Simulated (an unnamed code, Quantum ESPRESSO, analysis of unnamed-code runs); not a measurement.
# TaAlO₄ (C2/m):H_i (+1), one setting at a time

How far must the settings be pushed before the highest mode of the displaced atoms of H_i (+1) in TaAlO₄ (C2/m) settles, and what does each step cost?

Plane-wave PAW DFT in the unnamed code at the zone centre of each supercell. After a relaxation a few atoms at the defect (those nearest to its light atom or its centre) are displaced, the others held, and the harmonic modes are solved. Times come from shared hosts of several kinds and count the displaced-atom runs alone. These are calculated values, not measurements.

The space group named is that of the starting entry; the relaxed host can have a higher one. Starting site of the defect: antibonding, by O. In the base set-up the atom that carries the highest mode (H) ends with O at 1.01, O at 1.98, O at 1.98 and O at 2.15 Å as nearest neighbours. The structures are local minima reached from one kind of start; other sites or distortions can lie lower, and none is compared here.

## (1) Size of the cell

Images of the defect overlap, and the zone centre samples the host's bands coarsely; both fade as cells grow, though unevenly, since the sampling depends on the cell's shape. All at LDA, 420 eV.

```
host atoms (repeat)  highest modes (cm⁻¹)   highest lies on  atoms displaced  wall time × threads  note
         24 (6.3 Å)        3173, 935, 842   H25, share 0.95                5             16 s × 4      
         48 (7.4 Å)        3118, 921, 850   H49, share 0.95                5             29 s × 4      
         96 (7.5 Å)        3117, 924, 838   H97, share 0.95                5          1.8 min × 4      
       144 (11.2 Å)        3191, 941, 826  H145, share 0.95                5           12 min × 4
```

Over cells of 24 to 144 atoms the highest mode of the displaced atoms lies between 3117 and 3191 cm⁻¹, ends at 3191 and is still moving by 74 cm⁻¹ between the last two steps. It doesn't move in one direction.

## (2) Plane-wave cutoff

The host’s cell is kept, and all else is run anew at each cutoff; differences of energies settle sooner than total energies. 48 host atoms, LDA.

```
cutoff (eV)  highest modes (cm⁻¹)  highest lies on  atoms displaced  wall time × threads  note
        280        2975, 920, 875  H49, share 0.95                5             51 s × 4      
        340        3082, 926, 851  H49, share 0.95                5             55 s × 4      
        420        3118, 921, 850  H49, share 0.95                5             29 s × 4      
        520        3120, 921, 852  H49, share 0.95                5             61 s × 4      
        700        3118, 921, 852  H49, share 0.95                5             62 s × 4
```

Against the cutoff it is within about 10 cm⁻¹ of the last value from 420 eV on. The lowest cutoff compared, 280 eV, is off by 143 cm⁻¹.

## (3) Another program

The same cell of 48 host atoms and the same functional (LDA) in Quantum ESPRESSO 7.5, with its own relaxed host cell, other potentials and other cutoffs, and force constants from separate displaced runs.

```
                  program, potentials  highest modes (cm⁻¹)  highest lies on  atoms displaced  wall time × threads  note
                     unnamed, own PAW        3118, 921, 850  H49, share 0.95                5             29 s × 4
Quantum ESPRESSO, GBRV 1.5 LDA, 45 Ry        3165, 904, 841  H49, share 0.95                4                    –
 Quantum ESPRESSO, JTH 2.0 LDA, 40 Ry        3091, 916, 850  H49, share 0.95                4                    –
```

The other program lies up to 48 cm⁻¹ from the unnamed code; potentials, lattice constants, where each relaxation ended and which atoms were displaced all go into that.

## (4) Number of displaced atoms

A local mode needs only the atoms that take part in it. 48 host atoms, LDA.

```
asked for  highest modes (cm⁻¹)  highest lies on  atoms displaced  wall time × threads  note
        1        3034, 855, 799  H49, share 1.00                1            6.3 s × 4      
        2        3117, 898, 821  H49, share 0.95                2             11 s × 4      
        4        3118, 921, 842  H49, share 0.95                4             22 s × 4      
        5        3118, 921, 850  H49, share 0.95                5             29 s × 4      
        8        3118, 924, 858  H49, share 0.95                8             47 s × 4      
       14        3118, 931, 874  H49, share 0.95               14             84 s × 4
```

Against the number of displaced atoms the highest mode is within about 10 cm⁻¹ of the last value from 2 atoms on. The lower modes can settle later.

## (5) Results

| Property | Result |
| --- | --- |
| highest mode of the displaced atoms, largest cell compared (144 atoms, LDA) | 3191 cm⁻¹ |
| spread over the cutoffs | 145 cm⁻¹ |
| largest distance of the other program from the unnamed code | 48 cm⁻¹ |

Among the rows shown, the highest mode of the displaced atoms spans, largest first: the cutoff (145 cm⁻¹), the number of displaced atoms (84 cm⁻¹), the cell (size and shape) (74 cm⁻¹) and program and potentials (74 cm⁻¹). Each range rests on a few rows, one of which can set it, so near ranges are not ranked by this. Harmonic modes with the far atoms held. The modes aren't set against the host's spectrum here; a mode inside it is discrete only because the far atoms are held. 1 more set-up of this series ran and is not shown (cell of 192 atoms): failed, did not pass the tests of state used here, repeated a row, stood alone in its kind, or finished and is held back. With them the ranges can be wider and the order can change.

Wall times in the study that this comes from, which may hold more runs than are used here, on shared hosts:

| program | run | level | formula | atoms | charge | k-mesh | cutoff | hardware | runs | wall time |
| --- | --- | --- | --- | --- | --- | --- | --- | --- | --- | --- |
| unnamed code | relaxation of atoms | LDA | Ta8Al8HO32; TaAlO4; Ta16Al16HO64 | 24 to 97 | 0 to +1 | 1×1×1 to 1×1×2 | 420 eV to 700 eV | 4 threads of AMD EPYC 9R45 (Zen 5) | 10 | 4 to 66 s each |
| unnamed code | SCF | LDA | Ta8Al8HO32; TaAlO4; Ta16Al16HO64 | 12 to 97 | 0 to +1 | 1×1×1 to 8×8×5 | 420 eV to 700 eV | 4 threads of AMD EPYC 9R45 (Zen 5) | 11 | 0.4 to 52 s each |
| unnamed code | SCF | LDA, spin-polarised | Ta8Al8HO32; Ta16Al16HO64 | 49 to 97 | 0 | 1×1×1 to 2×2×2 | 420 eV to 700 eV | 4 threads of AMD EPYC 9R45 (Zen 5) | 4 | 4.2 s to 2.2 min each |
| unnamed code | SCF and bands | LDA | TaAlO4 | 12 | 0 | 4×4×4 to 8×8×5 | 420 eV to 700 eV | 4 threads of AMD EPYC 9R45 (Zen 5) | 4 | 6.6 to 21 s each |
| unnamed code | phonons of some atoms, from a saved state | LDA | Ta8Al8HO32; Ta16Al16HO64 | 49 to 97 | +1 | 1×1×1 | 420 eV to 700 eV | 4 threads of AMD EPYC 9R45 (Zen 5) | 8 | 6.3 s to 1.8 min each |
| unnamed code | SCF | LDA | TaAlO4; Ta4Al4HO16; Ta8Al8HO32 | 12 to 49 | 0 to +1 | 1×1×1 to 8×8×5 | 420 eV to 520 eV | 4 threads of Intel Xeon Platinum 8488C (Sapphire Rapids) | 7 | 1.3 to 12 s each |
| unnamed code | relaxation of atoms | LDA | TaAlO4; Ta4Al4HO16; Ta8Al8HO32 | 12 to 49 | 0 to +1 | 1×1×1 to 1×1×2 | 420 eV to 520 eV | 4 threads of Intel Xeon Platinum 8488C (Sapphire Rapids) | 7 | 3.1 to 37 s each |
| unnamed code | cell relaxation | LDA | TaAlO4 | 12 | 0 | 8×8×5 | 420 eV | 4 threads of Arm Neoverse V2 | 1 | 86 s |
| unnamed code | DFPT phonons | PBEsol | TaAlO4 | 12 | 0 | 7×7×4 | 420 eV | 4 threads of Arm Neoverse V2 | 1 | 12 min |
| unnamed code | write-host-input (post-processing) | LDA | TaAlO4 | 12 | 0 | – | – | 4 threads of Intel Xeon Platinum 8488C (Sapphire Rapids) | 4 | 0.55 to 0.65 s each |
| unnamed code | SCF | LDA, spin-polarised | Ta4Al4HO16; Ta8Al8HO32 | 25 to 49 | 0 | 1×1×1 | 420 eV to 520 eV | 4 threads of Intel Xeon Platinum 8488C (Sapphire Rapids) | 2 | 2.9 to 10 s each |
| unnamed code | SCF and bands | LDA | TaAlO4 | 12 | 0 | 2×1×1 to 8×8×5 | 420 eV to 520 eV | 4 threads of Intel Xeon Platinum 8488C (Sapphire Rapids) | 2 | 22 to 27 s each |
| unnamed code | place-levels (post-processing) | LDA | Ta4Al4HO16; Ta8Al8HO32 | 25 to 49 | 0 | – | – | 4 threads of Intel Xeon Platinum 8488C (Sapphire Rapids) | 2 | 0.1 to 0.14 s each |
| unnamed code | phonons of some atoms, from a saved state | LDA | Ta4Al4HO16; Ta8Al8HO32 | 25 to 49 | +1 | 1×1×1 | 420 eV to 520 eV | 4 threads of Intel Xeon Platinum 8488C (Sapphire Rapids) | 2 | 16 to 61 s each |
| unnamed code | write-host-input (post-processing) | LDA | TaAlO4 | 12 | 0 | – | – | 4 threads of AMD EPYC 9R45 (Zen 5) | 6 | 0.34 to 0.43 s each |
| unnamed code | relaxation of atoms and bands | LDA | TaAlO4 | 12 | 0 | 2×2×2 | 420 eV | 4 threads of AMD EPYC 9R45 (Zen 5) | 1 | 7.6 s |
| unnamed code | place-levels (post-processing) | LDA | Ta16Al16HO64; Ta8Al8HO32 | 49 to 97 | 0 | – | – | 4 threads of AMD EPYC 9R45 (Zen 5) | 4 | 0.04 to 0.13 s each |
| unnamed code | SCF | LDA | TaAlO4 | 12 to 96 | 0 | 1×1×1 to 8×8×5 | 420 eV | 4 threads of Intel Xeon 6975P-C (Granite Rapids) | 2 | 4.3 to 5.5 s each |
| unnamed code | relaxation of atoms | LDA | TaAlO4 | 96 | 0 | 1×1×1 | 420 eV | 4 threads of Arm Neoverse N1 | 1 | 1.7 min |
| unnamed code | SCF | LDA | TaAlO4; Ta8Al8HO32 | 12 to 144 | 0 to +1 | 1×1×1 to 8×8×5 | 280 eV to 420 eV | 4 threads of Arm Neoverse V1 | 6 | 1.6 to 30 s each |
| unnamed code | relaxation of atoms | LDA | TaAlO4; Ta8Al8HO32 | 24 to 49 | 0 to +1 | 1×1×1 to 1×1×2 | 280 eV | 4 threads of Arm Neoverse V1 | 4 | 5.5 to 35 s each |
| unnamed code | write-host-input (post-processing) | LDA | TaAlO4 | 12 | 0 | – | – | 4 threads of Arm Neoverse V1 | 2 | 0.67 to 0.77 s each |
| unnamed code | SCF | LDA, spin-polarised | Ta8Al8HO32 | 49 | 0 | 1×1×1 | 280 eV | 4 threads of Arm Neoverse V1 | 1 | 10 s |
| unnamed code | SCF and bands | LDA | TaAlO4 | 12 | 0 | 8×8×5 | 280 eV | 4 threads of Arm Neoverse V1 | 1 | 29 s |
| unnamed code | place-levels (post-processing) | LDA | Ta8Al8HO32 | 49 | 0 | – | – | 4 threads of Arm Neoverse V1 | 1 | 0.19 s |
| unnamed code | phonons of some atoms, from a saved state | LDA | Ta8Al8HO32 | 49 | +1 | 1×1×1 | 280 eV | 4 threads of Arm Neoverse V1 | 1 | 51 s |
| unnamed code | SCF | LDA | TaAlO4; Ta8Al8HO32 | 12 to 49 | 0 to +1 | 1×1×1 to 8×8×5 | 340 eV | 4 threads of Intel Xeon Platinum 8259CL at 2.50GHz (Skylake/Cascade Lake) | 4 | 1.9 to 5.7 s each |
| unnamed code | relaxation of atoms | LDA | TaAlO4; Ta8Al8HO32 | 24 to 49 | 0 to +1 | 1×1×1 to 1×1×2 | 340 eV | 4 threads of Intel Xeon Platinum 8259CL at 2.50GHz (Skylake/Cascade Lake) | 4 | 8.4 to 36 s each |
| unnamed code | write-host-input (post-processing) | LDA | TaAlO4 | 12 | 0 | – | – | 4 threads of Intel Xeon Platinum 8259CL at 2.50GHz (Skylake/Cascade Lake) | 2 | 0.91 to 1.1 s each |
| unnamed code | SCF | LDA, spin-polarised | Ta8Al8HO32 | 49 | 0 | 1×1×1 | 340 eV | 4 threads of Intel Xeon Platinum 8259CL at 2.50GHz (Skylake/Cascade Lake) | 1 | 11 s |
| unnamed code | SCF and bands | LDA | TaAlO4 | 12 | 0 | 8×8×5 | 340 eV | 4 threads of Intel Xeon Platinum 8259CL at 2.50GHz (Skylake/Cascade Lake) | 1 | 25 s |
| unnamed code | place-levels (post-processing) | LDA | Ta8Al8HO32 | 49 | 0 | – | – | 4 threads of Intel Xeon Platinum 8259CL at 2.50GHz (Skylake/Cascade Lake) | 1 | 0.21 s |
| unnamed code | DFPT phonons | LDA | TaAlO4 | 12 | 0 | 6×6×4 | 340 eV | 4 threads of Intel Xeon Platinum 8259CL at 2.50GHz (Skylake/Cascade Lake) | 1 | 5.3 min |
| unnamed code | phonons of some atoms, from a saved state | LDA | Ta8Al8HO32 | 49 | +1 | 1×1×1 | 340 eV | 4 threads of Intel Xeon Platinum 8259CL at 2.50GHz (Skylake/Cascade Lake) | 1 | 55 s |
| unnamed code | relaxation of atoms | LDA | TaAlO4; Ta24Al24HO96 | 36 to 145 | 0 to +1 | 1×1×1 to 1×2×2 | 420 eV | 4 threads of Arm Neoverse V2 | 4 | 18 s to 7.2 min each |
| unnamed code | write-host-input (post-processing) | LDA | TaAlO4 | 12 | 0 | – | – | 4 threads of Arm Neoverse V2 | 2 | 0.6 to 0.7 s each |
| unnamed code | SCF | LDA | Ta24Al24HO96; TaAlO4 | 36 to 145 | 0 to +1 | 1×1×1 to 1×2×2 | 420 eV | 4 threads of Arm Neoverse V2 | 2 | 7.3 to 47 s each |
| unnamed code | SCF | LDA, spin-polarised | Ta24Al24HO96 | 145 | 0 | 1×1×1 | 420 eV | 4 threads of Arm Neoverse V2 | 1 | 1.7 min |
| unnamed code | SCF and bands | LDA | TaAlO4 | 12 | 0 | 8×8×5 | 420 eV | 4 threads of Arm Neoverse V2 | 1 | 46 s |
| unnamed code | place-levels (post-processing) | LDA | Ta24Al24HO96 | 145 | 0 | – | – | 4 threads of Arm Neoverse V2 | 1 | 0.23 s |
| unnamed code | DFPT phonons | LDA | TaAlO4 | 12 | 0 | 6×6×4 | 420 eV | 4 threads of Arm Neoverse V2 | 1 | 6.9 min |
| unnamed code | phonons of some atoms, from a saved state | LDA | Ta24Al24HO96 | 145 | +1 | 1×1×1 | 420 eV | 4 threads of Arm Neoverse V2 | 1 | 12 min |

Each time is that of one step. Some steps read the files of earlier runs, which need not all be listed here.

[Logs are printed without paths, hosts, clocks, repeated set-up lines and the standing remarks that a program may print on its own settings, such as how far it seeks lower states.]

[Hosts, paths, dates, database ids (printed as entryN), source tags and the programs' standing remarks are cut or masked in the printed files.]
